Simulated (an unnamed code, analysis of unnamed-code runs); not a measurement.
# A hop of O in YPO4 (I4_1/amd), charge +2, part 4 of 4

How high is the barrier when O changes place in YPO4 (I4_1/amd)? The case: V_O hop (2.6 Å), charge +2, in a cell of 48 host atoms with 1 O taken out.

unnamed code; plane-wave PAW DFT, PBEsol; nudged elastic band between two relaxed defect structures at fixed charge in a uniform background.

So far, barrier forward (eV): step 4 (nudged elastic band, charge +2) 1.46.

## Step 5: Single point at the top of the path, PBEsol

A single point at the top of the band gives the levels near the gap and the populations there.

This step: plane-wave PAW DFT, PBEsol; single point of a defect supercell on a structure of the PBEsol path.

qp2_c48k1s.top.probe/input.yaml

```yaml
crystal:
  lattice:
    - [0.0, 6.89167275, 6.00136915]
    - [6.89167275, 0.0, 6.00136915]
    - [6.89167275, 6.89167275, 0.0]
  atoms:
    - { symbol: "Y", position: [0.00524286, -0.01534676, -0.00069204] }
    - { symbol: "Y", position: [0.25168683, 0.24957215, 0.26049613] }
    - { symbol: "Y", position: [0.49442025, 0.49723963, 0.5154272] }
    - { symbol: "Y", position: [0.74079494, 0.76239961, 0.74253993] }
    - { symbol: "Y", position: [0.12628451, 0.63952552, 0.85919082] }
    - { symbol: "Y", position: [0.37265846, 0.87383108, 0.13145716] }
    - { symbol: "Y", position: [0.61931261, 0.10763727, 0.37877725] }
    - { symbol: "Y", position: [0.8728705, 0.37370317, 0.63278085] }
    - { symbol: P, position: [0.12180884, 0.62495221, 0.38192652] }
    - { symbol: P, position: [0.37297681, 0.87338411, 0.62294841] }
    - { symbol: P, position: [0.62423222, 0.12207155, 0.88214154] }
    - { symbol: P, position: [0.87365287, 0.37335592, 0.08788171] }
    - { symbol: P, position: [-0.00768113, 0.01189321, 0.49450922] }
    - { symbol: P, position: [0.25289136, 0.24300827, 0.75394473] }
    - { symbol: P, position: [0.49289797, 0.5041888, 0.00342796] }
    - { symbol: P, position: [0.75356411, 0.73542418, 0.2519193] }
    - { symbol: O, position: [0.08479123, 0.25283601, 0.74564658] }
    - { symbol: O, position: [0.32273325, 0.50356591, 1.00215759] }
    - { symbol: O, position: [0.58990178, 0.73328171, 0.24312789] }
    - { symbol: O, position: [0.8207318, 0.02146156, 0.48926943] }
    - { symbol: O, position: [0.20559908, 0.88161867, 0.7892346] }
    - { symbol: O, position: [0.45761758, 0.12884064, 0.05283561] }
    - { symbol: O, position: [0.95069725, 0.63457062, 0.54766864] }
    - { symbol: O, position: [0.1306944, 0.45542301, 0.37509085] }
    - { symbol: O, position: [0.37803234, 0.7065001, 0.61611504] }
    - { symbol: O, position: [0.62998463, 0.95465104, 0.87395725] }
    - { symbol: O, position: [0.85759469, 0.20864225, 0.10505511] }
    - { symbol: O, position: [0.00377604, 0.83908886, 0.65914099] }
    - { symbol: O, position: [0.25787454, 0.07339974, 0.92155215] }
    - { symbol: O, position: [0.50495225, 0.34127424, 0.17683193] }
    - { symbol: O, position: [0.75486406, 0.57393962, 0.42561261] }
    - { symbol: O, position: [0.15562526, 1.01375181, 0.31976472] }
    - { symbol: O, position: [0.42278422, 0.24319431, 0.58184388] }
    - { symbol: O, position: [0.66065072, 0.49413319, 0.83681071] }
    - { symbol: O, position: [0.92493422, 0.726179, 0.08444072] }
    - { symbol: O, position: [-0.1253055, 0.3746979, 0.23794938] }
    - { symbol: O, position: [0.2886513, 0.61849386, 0.39228804] }
    - { symbol: O, position: [0.54095516, 0.8649567, 0.62927301] }
    - { symbol: O, position: [0.79536415, 0.11300675, 0.88598181] }
    - { symbol: O, position: [0.11599934, 0.79191669, 0.21185892] }
    - { symbol: O, position: [0.36757177, 0.04008068, 0.45433978] }
    - { symbol: O, position: [0.61519401, 0.29123164, 0.71441299] }
    - { symbol: O, position: [0.88923593, 0.53701957, 0.92340058] }
    - { symbol: O, position: [0.24099842, 0.40610406, 0.7760116] }
    - { symbol: O, position: [0.48830765, 0.67403507, 0.00574761] }
    - { symbol: O, position: [0.74205502, 0.90837945, 0.25512831] }
    - { symbol: O, position: [0.99148155, 0.17324363, 0.50795436] }
total_charge: 2
basis:
  ecutwfc: 420
  xc_grid: 2
hamiltonian:
  xc: pbesol
kpoints:
  mp_grid: { grid: [1, 1, 1], shift: [0.25, 0.25, 0.25] }
scf:
  occupations: { method: fixed }
  max_iter: 120
output:
  forces: true
  eigenvalues: true
  eigenstates: { localisation: true }
  populations: true
  write_density: true
  write_potential: true
  volumetric_format: npy
  elf: true
checkpoint:
  write: "../qp2_c48k1s.top.probe.run"
  compress: false
  write_wavefunctions: false
  write_every: 100000
```

Started as:

```console
> dft run input.yaml --threads 8 --pin off --max-ram 14131MiB --backend cpu --events-out ev --progress --plain --runs-dir out
```

Numbers of over 12 decimals in the logs are rounded to 6 here.

What it wrote:

```text
[...]
Crystal: 47 atoms, lattice volume = 570.072 Å³
Basis set: ecut = 420 eV, 11153 PW (Γ), exchange–correlation on 128×128×144 points (8 copies of the dense FFT grid, shifted against one another)
Bands: 203, of which v1, the nominal top of the filled ones, is band 156 counted from 1 (155 counted from 0)
Symmetry: 1 space group operations
[...]
k-points: 1
[...]
SCF iter   1: F=—  HF=-53748.486536 eV  |F-HF|=—  |Δ(HF+E_count)|=         —  Δρ=6.94e-3  dr2=6.64e-1  ethr=1.77e-3  ⟨swp⟩=5.0  Hψ=804  notcnv=0  defer=45
[...]
SCF iter  10: F=-53748.248852 eV  HF=-53748.248852 eV  |F-HF|=1.42e-8  |Δ(HF+E_count)|=   5.20e-7  Δρ=3.18e-6  dr2=5.57e-8  ethr=3.21e-11  ⟨swp⟩=28.0  Hψ=2128  notcnv=0
SCF 1 converged in 10 iterations: F = -53748.248852 eV  dr2 = 5.57e-8
[...]
SCF converged after 10 iterations
Free energy (F): -53748.248852 eV
[...]
atom  27  O     -0.00521334     0.00291806    -0.00895816
  [... 3 atoms left out ...]
  atom  31  O      0.00005356    -0.00314126    -0.00543435
  [... 3 atoms left out ...]
  atom  35  O     -0.00417787    -0.00083516     0.00450101
  atom  36  O     -0.00153413     0.00334053    -0.00082126
  [... 6 atoms left out ...]
  atom  43  O     -0.00340372    -0.00537039    -0.00054866
  [... 3 atoms left out ...]
  atom  47  O     -0.00303091     0.00065896     0.00196337
  max |Σ_I F_I| component: 1.34e-4 eV/Å
--- Band table (eV) ---
[...]
--- Löwdin populations: 47 sites ---
  site symbol       q [e]
     0      Y      9.7649
     1      Y      9.7256
[...]
11      P      2.9507
    12      P      2.8460
[...]
15      P      2.8464
[...]
19      O      6.7062
[...]
26      O      6.6281
  [... 3 atoms left out ...]
    30      O      6.6991
  [... 3 atoms left out ...]
    34      O      6.7011
    35      O      6.6570
  [... 6 atoms left out ...]
    42      O      6.6250
  [... 3 atoms left out ...]
    46      O      6.7039
  spilling = 0.010948 (of n_electrons = 312.000000)
[key lines of the parts left out:]
Fermi energy:    6.615423 eV
```

Wall time 6.4 s (8 threads of Arm Neoverse V2, shared host); peak memory 1 GiB; 44 s of CPU time.

This step gave:

| Quantity | Value |
| --- | --- |
| free energy | -53748.2489 eV |

From eigenstates.tsv, first k-point; energies on the run's zero. The participation number counts the atoms that a state is spread over, of 47; bands count from 0.

```csv
spin,band,energy (eV),occupation,participation,largest share on,share
both,150,6.258,2.00,20.0,O23,0.10
both,151,6.304,2.00,24.6,O40,0.06
both,152,6.390,2.00,17.5,O42,0.11
both,153,6.426,2.00,19.7,O26,0.08
both,154,6.557,2.00,13.7,O26,0.11
both,155,6.615,2.00,24.9,O24,0.06
both,156,9.924,0.00,6.0,P12,0.34
both,157,10.349,0.00,4.7,P12,0.39
both,158,11.976,0.00,12.0,Y7,0.19
both,159,12.293,0.00,11.4,Y5,0.19
both,160,12.643,0.00,8.1,Y5,0.27
```

Under PBEsol at one point at (¼, ¼, ¼), the highest filled state is spread over 25 of 47 atoms, and the lowest empty one, 3.31 eV above it, is spread over 6 of 47 atoms.

Löwdin populations of the atoms near the centre, and their excess over far atoms of the same element, which can also hold differences between inequivalent host sites (the log counts sites from 0):

```csv
atom,distance from the centre (Å),electrons,excess
O36,0.25,6.657,-0.045
P12,1.23,2.951,0.103
O43,2.34,6.625,-0.077
O27,2.35,6.628,-0.074
O35,2.90,6.701,-0.001
O20,2.94,6.706,0.004
O31,2.95,6.699,-0.003
O47,2.96,6.704,0.002
```

Electrostatic potential energy in the bc plane at fractional x = 0.876, through the centre, with atoms of Y and P and O within 0.45 Å of it. With pseudopotentials it is smooth inside the atoms' cores, unlike the true potential.

Values in eV, 13 rows by 16 columns, each cell a mean:
```
  6   5   9  11  12  11   6 -11 -38 -16  10  12  13  13  13  10
 10  -5   5  12  12  13  13  11  -9 -20   5  11  12  13  14  13
 14   9   7   9   7   7  11  12  12   9   6   6   9  12  14  14
 13  13  12   6 -14 -25 -11   7  12  10   5  -2   2   8  11  13
  8  12  12   8 -15 -42 -42 -19   7   8   4   3   0   5   8   8
 -3   4  10  11   6 -16 -35 -28   1   6  -8   3   9   8   8   1
-25  -3   8  12  13  10   3   1   7  11  11  11  13  13  11 -11
 -7   1  11  13  14  14  13  12  11  12  13  14  14  14  13  10
 12  12  13  13  11   4  11  14  13  11  11  12  13  14  13  13
 12  12  12  11   4 -30 -28   7  13  10   5   4   9  12  12  12
  9  10  -2  -2  -6 -26 -32  -4  13  12   4  -9   1   8   8   8
  1   6 -17 -38 -28 -42 -40 -10  10  12   7 -23 -21   6   6   0
 -5   1   6  -7  -9 -15 -35 -26  -1  11  12   8   0   9   9   2
```
Columns run along b (9.1 Å; values clipped at the 3rd and 97th percentile), rows up along c (9.7 Å). Atoms in or near the plane, at fractional coordinates: Y at (0.37, 0.63), P at (0.37, 0.09), O at (0.02, 0.49), O at (0.21, 0.11), O at (0.73, 0.08), O at (0.37, 0.24), O at (0.54, 0.92).

Valence density in the bc plane at fractional x = 0.876, through the centre, with atoms of Y and P and O within 0.45 Å of it. It is the smooth field of the valence electrons, not physical close to the nuclei.

Ten steps, logarithmic in the rise over the least value, from '0' (0.0 e/Å³) to '9' (6.7 e/Å³), each cell a mean:
```
33321122223589863101121112
45431000011469985200000012
46653100000147886310000002
35665310000013565311000001
13555321100001233221111000
01233333431000012232233210
00112246765311112334333321
10111246887632233334433332
21222236888853355543333333
33233334688864357753222334
54334433367764346764212356
76433332224443224554211367
88632222101222211232101257
77642111000123321111000135
45432111110123432100000012
12221123432112333110000000
00110135776311233221111000
00111135899731123332222210
01233334799852123444333321
11356654578753124666433332
22368976456653113688643333
43358997523442112588853234
44336887643554211357763224
44322455545676531124443223
```
Columns run along b (9.1 Å), rows up along c (9.7 Å). Atoms in or near the plane, at fractional coordinates: Y at (0.37, 0.63), P at (0.37, 0.09), O at (0.02, 0.49), O at (0.21, 0.11), O at (0.73, 0.08), O at (0.37, 0.24), O at (0.54, 0.92).

ELF in the bc plane at fractional x = 0.876, through the centre, with atoms of Y and P and O within 0.45 Å of it. It is the smooth field of the valence electrons, not physical close to the nuclei.

Values, 13 rows by 16 columns, each cell a mean:
```
0.36 0.29 0.11 0.12 0.26 0.17 0.27 0.74 0.58 0.76 0.45 0.08 0.22 0.25 0.07 0.15
0.73 0.80 0.63 0.19 0.03 0.02 0.03 0.37 0.76 0.81 0.67 0.12 0.03 0.03 0.02 0.21
0.31 0.69 0.75 0.34 0.07 0.07 0.02 0.03 0.17 0.32 0.20 0.06 0.14 0.27 0.12 0.03
0.03 0.09 0.19 0.14 0.57 0.73 0.48 0.08 0.08 0.13 0.10 0.28 0.22 0.40 0.46 0.15
0.14 0.18 0.30 0.17 0.56 0.74 0.67 0.62 0.24 0.68 0.56 0.25 0.20 0.13 0.24 0.24
0.50 0.32 0.52 0.64 0.30 0.55 0.78 0.80 0.23 0.61 0.83 0.74 0.24 0.06 0.30 0.51
0.76 0.61 0.27 0.44 0.45 0.11 0.17 0.23 0.12 0.15 0.48 0.66 0.42 0.07 0.47 0.78
0.78 0.73 0.30 0.06 0.08 0.05 0.03 0.32 0.57 0.40 0.11 0.09 0.08 0.02 0.15 0.62
0.29 0.35 0.14 0.11 0.58 0.66 0.39 0.12 0.41 0.50 0.28 0.07 0.05 0.05 0.03 0.08
0.03 0.14 0.15 0.14 0.63 0.73 0.70 0.61 0.07 0.14 0.28 0.26 0.19 0.33 0.31 0.09
0.05 0.54 0.77 0.58 0.43 0.62 0.68 0.80 0.27 0.16 0.62 0.73 0.45 0.24 0.36 0.18
0.19 0.28 0.78 0.58 0.71 0.21 0.22 0.44 0.18 0.09 0.59 0.74 0.73 0.42 0.10 0.19
0.37 0.17 0.35 0.77 0.77 0.50 0.26 0.64 0.54 0.26 0.17 0.59 0.77 0.66 0.14 0.17
```
Columns run along b (9.1 Å), rows up along c (9.7 Å). Atoms in or near the plane, at fractional coordinates: Y at (0.37, 0.63), P at (0.37, 0.09), O at (0.02, 0.49), O at (0.21, 0.11), O at (0.73, 0.08), O at (0.37, 0.24), O at (0.54, 0.92).

The distance between the highest filled and the lowest empty level goes from 4.76 eV at the start to 3.31 eV at the top.

## Step 6: Results

| Property | Result |
| --- | --- |
| barrier forward | 1.46 eV |
| barrier backward | 1.47 eV |
| end less start | -0.01 eV |
| hop length | 2.79 Å |
| band iterations, as the log counts them | 14 |

What this shows: The top of the band lies 1.46 eV above the start and 1.47 eV above the end. With an assumed prefactor of 1e13 per second it gives one hop a second along this one path at about 570 K; whether such hops link up through the crystal wasn't checked. The order of the top as a saddle was not checked for all atoms, so a bent path could be lower. No image-charge correction is applied; it largely cancels along a path if the charge stays localised alike. Keep in mind: one k-point off the zone centre stands for the whole zone.

[Logs are printed without paths, hosts, clocks, repeated set-up lines and the standing remarks that a program may print on its own settings, such as how far it seeks lower states.]

[Hosts, paths, dates, database ids (printed as entryN), source tags and the programs' standing remarks are cut or masked in the printed files.]
